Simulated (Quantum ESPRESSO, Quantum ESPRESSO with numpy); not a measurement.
# MgO (Periclase) under biaxial strain, [111] free, part 3 of 3

How do the gap, the valleys and the masses of MgO (Periclase) change in a film strained to its substrate, grown along [111]? The cell was relaxed beforehand at this level; its volume lies 2.5 % over that of the starting entry.

Quantum ESPRESSO 7.5; DFT PBE, scalar-relativistic, plane waves, PseudoDojo norm-conserving pseudopotentials, table sr-pbe-0.4.1-standard.

So far, gap (eV): step 4 (band edges, strain +0 %) 4.49; step 10 (strain -0.01) 4.62; step 12 (strain 0.01) 4.27; step 14 (strain -0.015) 4.68; step 16 (strain 0.015) 4.17.

The database entry behind the starting cell differs from later determinations by our own check (about 0.1 % long), so it need not match the best structure at ambient conditions.

**18. Band edges, strain -2 %**

bands.in reads:

```
&control
  verbosity = 'high'
   calculation = 'bands'
   prefix = 'x'
   outdir = './tmp'
   pseudo_dir = './pseudo'
/
&system
  nbnd = 16
   ibrav = 0
   nat = 2
   ntyp = 2
   ecutwfc = 84.0
   occupations = 'smearing'
   smearing = 'gaussian'
   degauss = 0.001
/
&electrons
  diago_full_acc = .true.
  diago_thr_init = 1.0d-9
   conv_thr = 1.0d-10
   mixing_beta = 0.7
   electron_maxstep = 100
/
ATOMIC_SPECIES
 Mg     24.3050  Mg.upf
 O      15.9990  O.upf
CELL_PARAMETERS angstrom
     0.037831739    2.121259555    2.121259555
     2.121259555    0.037831739    2.121259555
     2.121259555    2.121259555    0.037831739
ATOMIC_POSITIONS crystal
 Mg     0.000000000   0.000000000   0.000000000
 O      0.500000000   0.500000000   0.500000000
K_POINTS crystal
 106
   0.000000000  0.000000000  0.000000000 1
   0.000048169  0.002700872  0.002700872 1
   0.002700872  0.000048169  0.002700872 1
   0.002700872  0.002700872  0.000048169 1
   0.001943865  0.001943865  0.003819609 1
  -0.001875744  0.001875744  0.000000000 1
   0.001943865  0.003819609  0.001943865 1
  -0.001875744  0.000000000  0.001875744 1
      [... 98 more points cut here ...]
```

Command:

```bash
OMP_NUM_THREADS=1 mpirun -n 4 pw.x -nk 4 -in bands.in > bands.out
```

The program printed:

```text
[banner, memory and clock lines left out]
Program PWSCF v.7.5

     Atomic positions and unit cell read from directory:
     ./tmp/x.save/

     Message from routine setup:
     using ibrav=0 with symmetry is DISCOURAGED, use correct ibrav instead

     G-vector sticks info

     bravais-lattice index     =            0
     lattice parameter (alat)  =       5.6695  a.u.
     unit-cell volume          =     125.3813 (a.u.)^3
     number of atoms/cell      =            2
     number of atomic types    =            2
     number of electrons       =        16.00
[...]
k = 0.0038 0.0000 0.0000 (  1648 PWs)   bands (ev):

   -64.2189 -30.9763 -30.9763 -30.9636  -9.0911   7.9854   8.1947   8.1951
[...]
k = 0.0000 0.0038 0.0000 (  1648 PWs)   bands (ev):

[...]
k = 0.0000 0.0000 0.0038 (  1648 PWs)   bands (ev):

[...]
[... levels at further points cut ...]
          k = 0.0083-0.0083-0.0083 (  1648 PWs)   bands (ev):

   -64.2189 -30.9764 -30.9763 -30.9636  -9.0897   7.9838   8.1862   8.1942
    12.9428  23.6131  24.3541  24.3834  27.9139  29.9162  29.9200  32.3269

     XML data file, pseudopotentials, collected wavefunctions
```

Elapsed: 5 s, on 4 MPI ranks of Intel Xeon Platinum 8488C (Sapphire Rapids), shared host; peak memory 0.14 GiB; 19 s of CPU time.

Principal masses from central differences at 0.008 and 0.03 1/Å; none where several bands meet, where no mass tensor could be fitted or where the gap at the point is too small for a parabola; 0.04 and 0.08 1/Å away from Γ, extrapolated to zero step, since the plane-wave count jumps with k. Band extrema:

```csv
band,point,k1,k2,k3,valleys in the zone,degeneracy,E - E_VBM (eV),direct gap there (eV),m1 (m_e),m2 (m_e),m3 (m_e),DOS mass of one valley (m_e),conductivity mass (m_e),non-parabolicity (1/eV)
conduction,Γ,0,0,0,1,1,4.738,4.738,0.342,0.358,0.358,0.353,0.353,-
valence,Γ,0,0,0,1,2,0,4.738,-,-,-,-,-,-
```

The gap is 4.738 eV, +244 meV against the first member of the series.

**19. Cell, strain +2 %**

scf.in reads:

```
&control
   calculation = 'scf'
   prefix = 'x'
   outdir = './tmp'
   pseudo_dir = './pseudo'
   tprnfor = .true.
   tstress = .true.
/
&system
   ibrav = 0
   nat = 2
   ntyp = 2
   ecutwfc = 84.0
   occupations = 'smearing'
   smearing = 'gaussian'
   degauss = 0.001
/
&electrons
   conv_thr = 1.0d-10
   mixing_beta = 0.7
   electron_maxstep = 100
/
ATOMIC_SPECIES
 Mg     24.3050  Mg.upf
 O      15.9990  O.upf
CELL_PARAMETERS angstrom
    -0.037385733    2.131079953    2.131079953
     2.131079953   -0.037385733    2.131079953
     2.131079953    2.131079953   -0.037385733
ATOMIC_POSITIONS crystal
 Mg     0.000000000   0.000000000   0.000000000
 O      0.500000000   0.500000000   0.500000000
K_POINTS automatic
 8 8 8 0 0 0
```

Command:

```bash
OMP_NUM_THREADS=1 mpirun -n 4 pw.x -nk 4 -in scf.in > scf.out
```

The program printed:

```text
[banner, memory and clock lines left out]
Program PWSCF v.7.5

     Message from routine setup:
     using ibrav=0 with symmetry is DISCOURAGED, use correct ibrav instead

     G-vector sticks info

     bravais-lattice index     =            0
     lattice parameter (alat)  =       5.6957  a.u.
     unit-cell volume          =     134.0619 (a.u.)^3
     number of atoms/cell      =            2
     number of atomic types    =            2
[...]
Total force =     0.000000     Total SCF correction =     0.000000

     Computing stress (Cartesian axis) and pressure

          total   stress  (Ry/bohr**3)                   (kbar)     P=      -45.74
  -0.00031091   0.00015580   0.00015580          -45.74       22.92       22.92
   0.00015580  -0.00031091   0.00015580           22.92      -45.74       22.92
   0.00015580   0.00015580  -0.00031091           22.92       22.92      -45.74

     XML data file, charge density, pseudopotentials, collected wavefunctions
[key lines of the parts left out:]
!    total energy              =    -152.10137868 Ry
the Fermi energy is     8.3377 ev
convergence has been achieved in   9 iterations
```

Run time: 4.8 s. Hardware: 4 MPI ranks; peak memory 0.14 GiB; 18 s of CPU time.

With a free strain of -0.64 %, built into this cell, the stress on the free axis is gone.

**20. Band edges, strain +2 %**

bands.in reads:

```
&control
  verbosity = 'high'
   calculation = 'bands'
   prefix = 'x'
   outdir = './tmp'
   pseudo_dir = './pseudo'
/
&system
  nbnd = 16
   ibrav = 0
   nat = 2
   ntyp = 2
   ecutwfc = 84.0
   occupations = 'smearing'
   smearing = 'gaussian'
   degauss = 0.001
/
&electrons
  diago_full_acc = .true.
  diago_thr_init = 1.0d-9
   conv_thr = 1.0d-10
   mixing_beta = 0.7
   electron_maxstep = 100
/
ATOMIC_SPECIES
 Mg     24.3050  Mg.upf
 O      15.9990  O.upf
CELL_PARAMETERS angstrom
    -0.037385733    2.131079953    2.131079953
     2.131079953   -0.037385733    2.131079953
     2.131079953    2.131079953   -0.037385733
ATOMIC_POSITIONS crystal
 Mg     0.000000000   0.000000000   0.000000000
 O      0.500000000   0.500000000   0.500000000
K_POINTS crystal
 106
   0.000000000  0.000000000  0.000000000 1
  -0.000047601  0.002713375  0.002713375 1
   0.002713375 -0.000047601  0.002713375 1
   0.002713375  0.002713375 -0.000047601 1
   0.001884987  0.001884987  0.003837292 1
  -0.001952305  0.001952305  0.000000000 1
   0.001884987  0.003837292  0.001884987 1
  -0.001952305  0.000000000  0.001952305 1
      [... 98 more points cut here ...]
```

Command:

```bash
OMP_NUM_THREADS=1 mpirun -n 4 pw.x -nk 4 -in bands.in > bands.out
```

The program printed:

```text
[banner, memory and clock lines left out]
Program PWSCF v.7.5

     Atomic positions and unit cell read from directory:
     ./tmp/x.save/

     Message from routine setup:
     using ibrav=0 with symmetry is DISCOURAGED, use correct ibrav instead

     G-vector sticks info

     bravais-lattice index     =            0
     lattice parameter (alat)  =       5.6957  a.u.
     unit-cell volume          =     134.0619 (a.u.)^3
     number of atoms/cell      =            2
     number of atomic types    =            2
     number of electrons       =        16.00
[...]
k = 0.0038-0.0000-0.0000 (  1759 PWs)   bands (ev):

   -65.2580 -32.0149 -32.0028 -32.0028  -9.5681   7.2655   7.2658   7.4457
[...]
k =-0.0000 0.0038-0.0000 (  1759 PWs)   bands (ev):

[...]
k =-0.0000-0.0000 0.0038 (  1759 PWs)   bands (ev):

[...]
[... levels at further points cut ...]
          k = 0.0083-0.0083-0.0083 (  1759 PWs)   bands (ev):

   -65.2579 -32.0149 -32.0029 -32.0028  -9.5668   7.2565   7.2651   7.4440
    11.5141  22.6506  22.6763  23.4330  26.5547  28.4567  28.4626  30.3228

     XML data file, pseudopotentials, collected wavefunctions
```

Wall time 5.2 s (4 MPI ranks); peak memory 0.14 GiB; 20 s of CPU time.

Principal masses from central differences at 0.008 and 0.03 1/Å; none where several bands meet, where no mass tensor could be fitted or where the gap at the point is too small for a parabola; 0.04 and 0.08 1/Å away from Γ, extrapolated to zero step, since the plane-wave count jumps with k. Band extrema:

```csv
band,point,k1,k2,k3,valleys in the zone,degeneracy,E - E_VBM (eV),direct gap there (eV),m1 (m_e),m2 (m_e),m3 (m_e),DOS mass of one valley (m_e),conductivity mass (m_e),non-parabolicity (1/eV)
conduction,Γ,0,0,0,1,1,4.058,4.058,0.324,0.324,0.334,0.327,0.327,-
valence,Γ,0,0,0,1,1,0,4.058,0.334,3.6,3.6,1.63,0.846,-
```

The gap is 4.058 eV, -436 meV against the first member of the series.

**21. The series**

This step: DFT PBE, scalar-relativistic, plane waves, PseudoDojo norm-conserving pseudopotentials, table sr-pbe-0.4.1-standard (Quantum ESPRESSO with numpy post-processing).

In-plane strain imposed, axis 111 free. Series, by row:

| imposed strain | strain of the first free axis | strain of the second free axis | pressure (GPa) | volume (Å³/atom) | gap (eV) | VBM | CBM | electron conductivity mass (m_e) | hole conductivity mass (m_e) | next valence level below the top (eV) |
| --- | --- | --- | --- | --- | --- | --- | --- | --- | --- | --- |
| -0.02 | 0.00669 | - | 5.47 | 9.29 | 4.738 | Γ | Γ | 0.353 | 2.15 | - |
| -0.015 | 0.00506 | - | 4.03 | 9.37 | 4.679 | Γ | Γ | 0.349 | 2.23 | - |
| -0.01 | 0.00344 | - | 2.64 | 9.45 | 4.618 | Γ | Γ | 0.346 | 2.34 | 0.1019 |
| -0.005 | 0.00176 | - | 1.32 | 9.529 | 4.557 | Γ | Γ | 0.342 | 2.51 | 0.0503 |
| 0 | 1.70e-4 | - | 0.03 | 9.61 | 4.494 | Γ | Γ | 0.34 | 2.57 | - |
| 0.005 | -0.00146 | - | -1.19 | 9.691 | 4.384 | Γ | Γ | 0.337 | 0.874 | 0.0465 |
| 0.01 | -0.00309 | - | -2.37 | 9.771 | 4.274 | Γ | Γ | 0.333 | 0.86 | 0.0926 |
| 0.015 | -0.00473 | - | -3.49 | 9.852 | 4.165 | Γ | Γ | 0.33 | 0.853 | - |
| 0.02 | -0.00638 | - | -4.57 | 9.933 | 4.058 | Γ | Γ | 0.327 | 0.846 | - |

**22. Summary of results**

```yaml
strain_minus_2: gap 4.738 eV, electron conductivity mass 0.353 mₑ
strain_minus_1p5: gap 4.679 eV, electron conductivity mass 0.349 mₑ
strain_minus_1: gap 4.618 eV, electron conductivity mass 0.346 mₑ
strain_minus_0p5: gap 4.557 eV, electron conductivity mass 0.342 mₑ
strain_plus_0: gap 4.494 eV, electron conductivity mass 0.34 mₑ
strain_plus_0p5: gap 4.384 eV, electron conductivity mass 0.337 mₑ
strain_plus_1: gap 4.274 eV, electron conductivity mass 0.333 mₑ
strain_plus_1p5: gap 4.165 eV, electron conductivity mass 0.33 mₑ
strain_plus_2: gap 4.058 eV, electron conductivity mass 0.327 mₑ
```

What this shows: Under compression the gap changes by +122 meV for each per cent of compression (line through 5 points, worst residual 1 meV). Under tension the gap changes by -218 meV for each per cent of tension (line through 5 points, worst residual 1 meV). At small strain the free axis responds with -0.32 times the imposed strain. The strain splits the valence top: the next level lies 102 meV below it at -1 % and 93 meV below it at +1 %. Without spin–orbit coupling, spacings that are not well above its splitting, and the hole masses, are not those of the real crystal. The structure type is kept, and no dislocations or phase changes relieve the strain. Valleys keep the names that they have in the unstrained crystal. Masses in the series are curvatures where the edge is a single band and thermal averages where it is degenerate or crowded, so they are not all alike in kind. Semilocal functionals usually give gaps that are too small, and light masses that are too light along with them.

[Launcher and loader lines and one remark on files are left out of these logs.]

[Logs are printed without paths, hosts, clocks, repeated set-up lines and the standing remarks that a program may print on its own settings, such as how far it seeks lower states.]

[Hosts, paths, dates, database ids (printed as entryN), source tags and the programs' standing remarks are cut or masked in the printed files.]
